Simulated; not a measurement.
Records of electronic-structure calculations.

```json
{"subject": "Hf3AlN (Cmcm) as a reference phase", "lattice_ang": [[1.6536, -5.6747, -0.0], [1.6536, 5.6747, -0.0], [-0.0, -0.0, 8.8543]], "atoms": [["Hf", 0.6287, 0.3713, 0.4579], ["Hf", 0.3713, 0.6287, 0.5421], ["Hf", 0.6287, 0.3713, 0.0421], ["Hf", 0.3713, 0.6287, 0.9579], ["Hf", 0.9564, 0.0436, 0.25], ["Hf", 0.0436, 0.9564, 0.75], ["Al", 0.2531, 0.7469, 0.25], ["Al", 0.7469, 0.2531, 0.75], ["N", 0.0, 1.0, 0.5], ["N", 0.0, 1.0, 0.0]], "method": "plane-wave PAW DFT, r2SCAN; relaxation of a reference phase for chemical potentials; PAW set soft_1", "program": "unnamed code", "settings": "cutoff 500 eV, 12×12×5 k-mesh, smearing width 0.05 eV, PAW set soft 1", "cost": "1 run, 7.1 min in all on 4 threads of Arm Neoverse V1, shared host (the runs of this entry)", "results": {"formation_energy_from_hf_hcp_al_fcc_and_n_n2_molecule": "-1.048 eV/atom", "volume_per_atom_start_and_end": "16.53 and 16.62 Å³", "cell_vectors_at_the_end_lengths": "5.911, 5.911, 8.854 Å"}}
```

[Logs are printed without paths, hosts, clocks, repeated set-up lines and the standing remarks that a program may print on its own settings, such as how far it seeks lower states.]

[Hosts, paths, dates, database ids (printed as entryN), source tags and the programs' standing remarks are cut or masked in the printed files.]
